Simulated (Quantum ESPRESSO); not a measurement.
# Collinear magnetic orders of MnNbP with Quantum ESPRESSO

Wanted: the moments of MnNbP and the energy of each order that was tried.

Main program and level: Quantum ESPRESSO 7.5; LDA; plane waves with GBRV 1.5 LDA potentials, no spin-orbit coupling.

**What experiment says.**

“Large anomalous Hall effect and unusual domain switching in an orthorhombic antiferromagnetic material NbMnP” (2023, arxiv:2305.02028) quotes from earlier work for NbMnP, orthorhombic Pnma (NbMnP from earlier study): moment (ordered moment per Mn, in the ac plane) 1.2 μB [quoted from earlier magnetic structure work; measurement temperature not stated here].

## (1) Set-up

The structure is orthorhombic, space group Pnma (No. 62). Conventional cell: a = 6.182 Å, b = 3.557 Å, c = 7.219 Å, α = 90.00°, β = 90.00°, γ = 90.00°. Mn has 4 P at 2.33 to 2.37 Å and 2 Mn at 2.64 Å and 5 Nb at 2.79 to 2.89 Å nearest. Nearest to Nb lie 5 P at 2.58 to 2.63 Å and 5 Mn at 2.79 to 2.89 Å. Nearest to P lie 4 Mn at 2.33 to 2.37 Å and 5 Nb at 2.58 to 2.63 Å. Farther neighbours are not listed.

The cell comes from Materials Project 2023-11-01, a database of computed structures, and need not be the stable phase.

## (2) Run 1, typed as ferro ++++

The signs are those of the starting moments on the seeded atoms, the atoms that are given a moment.

pw.in

```
&CONTROL
  calculation = 'scf'
  prefix = 'pwscf'
  outdir = './tmp'
  pseudo_dir = './pseudo'
  disk_io = 'nowf'
/
&SYSTEM
  ibrav = 0
  celldm(1) = 8
  nat = 12
  ntyp = 3
  ecutwfc = 40
  ecutrho = 280
  nbnd = 90
  occupations = 'smearing'
  smearing = 'fd'
  degauss = 0.00734986
  nspin = 2
  starting_magnetization(1) = 0.2333
  starting_magnetization(2) = 0
  starting_magnetization(3) = 0
/
&ELECTRONS
  conv_thr = 2.4d-08
  electron_maxstep = 150
  mixing_beta = 0.3
/
ATOMIC_SPECIES
Mn     54.9380 mn_lda_v1.5.uspp.F.UPF
Nb     92.9064 nb_lda_v1.uspp.F.UPF
P      30.9738 p_lda_v1.5.uspp.F.UPF
CELL_PARAMETERS alat
   1.4603567275342    0.0000000000000    0.0000000000000
   0.0000000000000    0.8402903428914    0.0000000000000
   0.0000000000000    0.0000000000000    1.7051707469795
ATOMIC_POSITIONS crystal
Mn      0.8581483400    0.7500000000    0.4415280000
Mn      0.1418516600    0.2500000000    0.5584720000
Mn      0.3581483400    0.7500000000    0.0584720000
Mn      0.6418516600    0.2500000000    0.9415280000
Nb      0.5344228000    0.2500000000    0.3313595600
Nb      0.4655772000    0.7500000000    0.6686404400
Nb      0.0344228000    0.2500000000    0.1686404400
Nb      0.9655772000    0.7500000000    0.8313595600
P       0.2690831900    0.2500000000    0.8653017900
P       0.7309168100    0.7500000000    0.1346982100
P       0.7690831900    0.2500000000    0.6346982100
P       0.2309168100    0.7500000000    0.3653017900
K_POINTS automatic
4 8 4 0 0 0
```

On the command line:

```bash
> OMP_NUM_THREADS=1 mpirun -n 4 pw.x -nk 4 -in pw.in > pw.out
```

Output:

```text
Program PWSCF v.7.5 starts

     Message from routine setup:
     using ibrav=0 with symmetry is DISCOURAGED, use correct ibrav instead

     K-points division:     npool     =       4
     Subspace diagonalization in iterative solution of the eigenvalue problem:

     G-vector sticks info
     --------------------
     sticks:   dense  smooth     PW     G-vecs:    dense   smooth      PW
     Sum        1737     997    299                84733    36639    5985

     Using Slab Decomposition

     bravais-lattice index     =            0
     lattice parameter (alat)  =       8.0000  a.u.
     unit-cell volume          =    1071.3371 (a.u.)^3
     number of atoms/cell      =           12
     number of atomic types    =            3
     number of electrons       =       132.00
     number of Kohn-Sham states=           90
     kinetic-energy cutoff     =      40.0000  Ry
     charge density cutoff     =     280.0000  Ry
     scf convergence threshold =      2.4E-08
     mixing beta               =       0.3000
     number of iterations used =            8  plain     mixing
     Exchange-correlation=  SLA  PZ   NOGX NOGC
                           (   1   1   0   0   0   0   0)

     celldm(1)=   8.000000  celldm(2)=   0.000000  celldm(3)=   0.000000
     celldm(4)=   0.000000  celldm(5)=   0.000000  celldm(6)=   0.000000

     crystal axes: (cart. coord. in units of alat)
               a(1) = (   1.460357   0.000000   0.000000 )
               a(2) = (   0.000000   0.840290   0.000000 )
               a(3) = (   0.000000   0.000000   1.705171 )

     reciprocal axes: (cart. coord. in units 2 pi/alat)
               b(1) = (  0.684764  0.000000  0.000000 )
               b(2) = (  0.000000  1.190065  0.000000 )
               b(3) = (  0.000000  0.000000  0.586452 )

     PseudoPot. # 1 for Mn read from file:
     mn_lda_v1.5.uspp.F.UPF
     Pseudo is Ultrasoft + core correction, Zval = 15.0
     Generated by new atomic code, or converted to UPF format
     Using radial grid of  859 points,  6 beta functions with:
                l(1) =   0
                l(2) =   0
                l(3) =   1
                l(4) =   1
                l(5) =   2
                l(6) =   2
     Q(r) pseudized with  8 coefficients,  rinner =    0.950   0.950   0.950
                                                       0.950   0.950

     PseudoPot. # 2 for Nb read from file:
     nb_lda_v1.uspp.F.UPF
     Pseudo is Ultrasoft + core correction, Zval = 13.0
     Generated by new atomic code, or converted to UPF format
     Using radial grid of  887 points,  6 beta functions with:
                l(1) =   0
                l(2) =   0
                l(3) =   1
                l(4) =   1
                l(5) =   2
                l(6) =   2
     Q(r) pseudized with  6 coefficients,  rinner =    1.000   1.000   1.000
                                                       1.000   1.000

     PseudoPot. # 3 for P  read from file:
     p_lda_v1.5.uspp.F.UPF
     Pseudo is Ultrasoft + core correction, Zval =  5.0
     Generated by new atomic code, or converted to UPF format
     Using radial grid of  903 points,  6 beta functions with:
                l(1) =   0
                l(2) =   0
                l(3) =   1
                l(4) =   1
                l(5) =   2
                l(6) =   2
     Q(r) pseudized with  8 coefficients,  rinner =    1.300   1.300   1.300
                                                       1.300   1.300

     atomic species   valence    mass     pseudopotential
     Mn               15.00    54.93800     Mn( 1.00)
     Nb               13.00    92.90640     Nb( 1.00)
     P                 5.00    30.97380     P ( 1.00)

     Starting magnetic structure
     atomic species   magnetization
     Mn              0.233
     Nb              0.000
     P               0.000

      8 Sym. Ops., with inversion, found ( 6 have fractional translation)

   Cartesian axes

     site n.     atom                  positions (alat units)
         1        Mn     tau(   1) = (   1.2532027   0.6302178   0.7528806  )
         2        Mn     tau(   2) = (   0.2071540   0.2100726   0.9522901  )
         3        Mn     tau(   3) = (   0.5230243   0.6302178   0.0997047  )
         4        Mn     tau(   4) = (   0.9373324   0.2100726   1.6054660  )
         5        Nb     tau(   5) = (   0.7804479   0.2100726   0.5650246  )
         6        Nb     tau(   6) = (   0.6799088   0.6302178   1.1401461  )
         7        Nb     tau(   7) = (   0.0502696   0.2100726   0.2875607  )
         8        Nb     tau(   8) = (   1.4100872   0.6302178   1.4176100  )
         9        P      tau(   9) = (   0.3929574   0.2100726   1.4754873  )
        10        P      tau(  10) = (   1.0673993   0.6302178   0.2296834  )
        11        P      tau(  11) = (   1.1231358   0.2100726   1.0822688  )
        12        P      tau(  12) = (   0.3372209   0.6302178   0.6229019  )

     number of k points=    45  Fermi-Dirac smearing, width (Ry)=  0.0073
                       cart. coord. in units 2pi/alat
        k(    1) = (   0.0000000   0.0000000   0.0000000), wk =   0.0078125
        k(    2) = (   0.0000000   0.0000000   0.1466129), wk =   0.0156250
        k(    3) = (   0.0000000   0.0000000  -0.2932258), wk =   0.0078125
        k(    4) = (   0.0000000   0.1487581   0.0000000), wk =   0.0156250
        k(    5) = (   0.0000000   0.1487581   0.1466129), wk =   0.0312500
        [... 40 further k-points ...]

     Dense  grid:    84733 G-vectors     FFT dimensions: (  64,  36,  80)

     Smooth grid:    36639 G-vectors     FFT dimensions: (  48,  30,  60)

     Check: negative core charge=   -0.000031
     Generating pointlists ...
     new r_m :   0.2267 (alat units)  1.8133 (a.u.) for type    1
     new r_m :   0.2514 (alat units)  2.0109 (a.u.) for type    2
     new r_m :   0.2267 (alat units)  1.8133 (a.u.) for type    3

     Initial potential from superposition of free atoms

     starting charge     129.9905, renormalised to     132.0000
     Starting wfcs are  120 randomized atomic wfcs

     Self-consistent Calculation

     iteration #  1     ecut=    40.00 Ry     beta= 0.30
     Davidson diagonalization with overlap
     ethr =  1.00E-02,  avg # of iterations =  2.7

     total energy              =   -1379.68218007 Ry
     estimated scf accuracy    <       3.25836393 Ry

     total magnetization       =     7.19 Bohr mag/cell
     absolute magnetization    =     8.89 Bohr mag/cell

     iteration #  2     ecut=    40.00 Ry     beta= 0.30
     Davidson diagonalization with overlap
     ethr =  2.47E-03,  avg # of iterations =  2.0

     total energy              =   -1379.59800370 Ry
     estimated scf accuracy    <       3.34624671 Ry

     total magnetization       =     7.34 Bohr mag/cell
     absolute magnetization    =     8.83 Bohr mag/cell

     iteration #  3     ecut=    40.00 Ry     beta= 0.30
     Davidson diagonalization with overlap
     ethr =  2.47E-03,  avg # of iterations =  2.0

     total energy              =   -1380.00573427 Ry
     estimated scf accuracy    <       1.95580999 Ry

     total magnetization       =     6.74 Bohr mag/cell
     absolute magnetization    =     8.45 Bohr mag/cell

     [... further iterations left out ...]

     iteration # 12     ecut=    40.00 Ry     beta= 0.30
     Davidson diagonalization with overlap
     ethr =  7.31E-08,  avg # of iterations =  3.1

     total energy              =   -1380.20036687 Ry
     estimated scf accuracy    <       0.00000899 Ry

     total magnetization       =     4.03 Bohr mag/cell
     absolute magnetization    =     4.79 Bohr mag/cell

     iteration # 13     ecut=    40.00 Ry     beta= 0.30
     Davidson diagonalization with overlap
     ethr =  6.81E-09,  avg # of iterations =  4.7

     total energy              =   -1380.20036975 Ry
     estimated scf accuracy    <       0.00000252 Ry

     total magnetization       =     4.03 Bohr mag/cell
     absolute magnetization    =     4.78 Bohr mag/cell

     iteration # 14     ecut=    40.00 Ry     beta= 0.30
     Davidson diagonalization with overlap
     ethr =  1.91E-09,  avg # of iterations =  2.1

     total energy              =   -1380.20037041 Ry
     estimated scf accuracy    <       0.00000069 Ry

     total magnetization       =     4.03 Bohr mag/cell
     absolute magnetization    =     4.77 Bohr mag/cell

     iteration # 15     ecut=    40.00 Ry     beta= 0.30
     Davidson diagonalization with overlap
     ethr =  5.24E-10,  avg # of iterations =  1.9

     Magnetic moment per site  (integrated on atomic sphere of radius R)
     atom   1 (R=0.227)  charge= 13.0745  magn=  1.0043
     atom   2 (R=0.227)  charge= 13.0745  magn=  1.0043
     atom   3 (R=0.227)  charge= 13.0745  magn=  1.0043
     atom   4 (R=0.227)  charge= 13.0745  magn=  1.0043
     atom   5 (R=0.251)  charge= 10.1352  magn= -0.0394
     atom   6 (R=0.251)  charge= 10.1352  magn= -0.0394
     atom   7 (R=0.251)  charge= 10.1352  magn= -0.0394
     atom   8 (R=0.251)  charge= 10.1352  magn= -0.0394
     atom   9 (R=0.227)  charge=  2.9136  magn= -0.0142
     atom  10 (R=0.227)  charge=  2.9136  magn= -0.0142
     atom  11 (R=0.227)  charge=  2.9136  magn= -0.0142
     atom  12 (R=0.227)  charge=  2.9136  magn= -0.0142

     End of self-consistent calculation

     [... lines left out ...]
     the Fermi energy is    18.0301 ev

!    total energy              =   -1380.20037051 Ry
     estimated scf accuracy    <       0.00000002 Ry
     smearing contrib. (-TS)   =      -0.02551672 Ry
     internal energy E=F+TS    =   -1380.17485379 Ry

     The total energy is F=E-TS. E is the sum of the following terms:
     one-electron contribution =    -480.71712432 Ry
     hartree contribution      =     317.84937995 Ry
     xc contribution           =    -203.11933868 Ry
     ewald contribution        =   -1014.18777073 Ry

     total magnetization       =     4.03 Bohr mag/cell
     absolute magnetization    =     4.77 Bohr mag/cell

     convergence has been achieved in  15 iterations

=------------------------------------------------------------------------------=
   JOB DONE.
=------------------------------------------------------------------------------=
```

Run time: 3 min. Hardware: 4 MPI ranks of AMD EPYC 9R14 (Zen 4), shared host; peak memory 1.3 GiB.

Spin moment in the atom's sphere by atom:

| atom | spin moment in the atom's sphere (μB) |
| --- | --- |
| Mn1 | 1.00 |
| Mn2 | 1.00 |
| Mn3 | 1.00 |
| Mn4 | 1.00 |
| Nb5 | -0.04 |
| Nb6 | -0.04 |
| Nb7 | -0.04 |
| Nb8 | -0.04 |
| P9 | -0.01 |
| P10 | -0.01 |
| P11 | -0.01 |
| P12 | -0.01 |

This step gave:

```yaml
smearing_term_ts: 0.3472 eV
magnetization: 4.029 μB
absolute_magnetization: 4.772 μB
final_state: ferromagnetic
```

Spin density in the ac plane at fractional y = 0.250, with atoms of Mn and Nb and P within 0.2 Å of it.

Ten even steps from '_' (0.0 e/Å³) to '@' (1.4 e/Å³), each cell a mean:
```
__________________::%%@@==________
__________________::**%%--________
____________________......________
__________________________________
__________________________________
__________________________________
____....__________________________
..==##**..________________________
..++@@##::________________________
__..--..__________________________
__________________________________
__________________________________
__________________________________
__________________________________
__________________________________
__________________________________
__________________________________
__________________________________
__________________..::::..________
```
Columns run along a (6.2 Å), rows up along c (7.2 Å). Atoms in or near the plane, at fractional coordinates: Mn at (0.14, 0.56), Mn at (0.64, 0.94), Nb at (0.53, 0.33), Nb at (0.03, 0.17), P at (0.27, 0.87), P at (0.77, 0.63).

Valence density in the ac plane at fractional y = 0.250, with atoms of Mn and Nb and P within 0.2 Å of it. It is the smooth field of the valence electrons, not physical close to the nuclei.

Ten steps, logarithmic in the rise over the least value, from '0' (0 e/Å³) to '9' (17 e/Å³), each cell a mean:
```
01222221269983100
01222222269973100
01223322136642000
01222222112222100
01122221001222210
11222110001222221
24653100002223222
38995100002222222
48996200001222221
26873101111122111
12321012454210000
01110025766410000
11100026656510000
54310025666410013
66520002454200036
66630000111000147
67520000001100136
55310000012221124
21112111147752001
```
Columns run along a (6.2 Å), rows up along c (7.2 Å). Atoms in or near the plane, at fractional coordinates: Mn at (0.14, 0.56), Mn at (0.64, 0.94), Nb at (0.53, 0.33), Nb at (0.03, 0.17), P at (0.27, 0.87), P at (0.77, 0.63).

(Continued in part 2 of 2.)

[Logs and program files are shortened in this print: banners, set-up blocks, solver, clock and traceback lines can be left out without a mark of their own.]

[Logs are printed without paths, hosts, clocks, repeated set-up lines and the standing remarks that a program may print on its own settings, such as how far it seeks lower states.]

[Hosts, paths, dates, database ids (printed as entryN), source tags and the programs' standing remarks are cut or masked in the printed files.]

[Where a cell is said to come from a database of computed structures, the database is the Materials Project.]
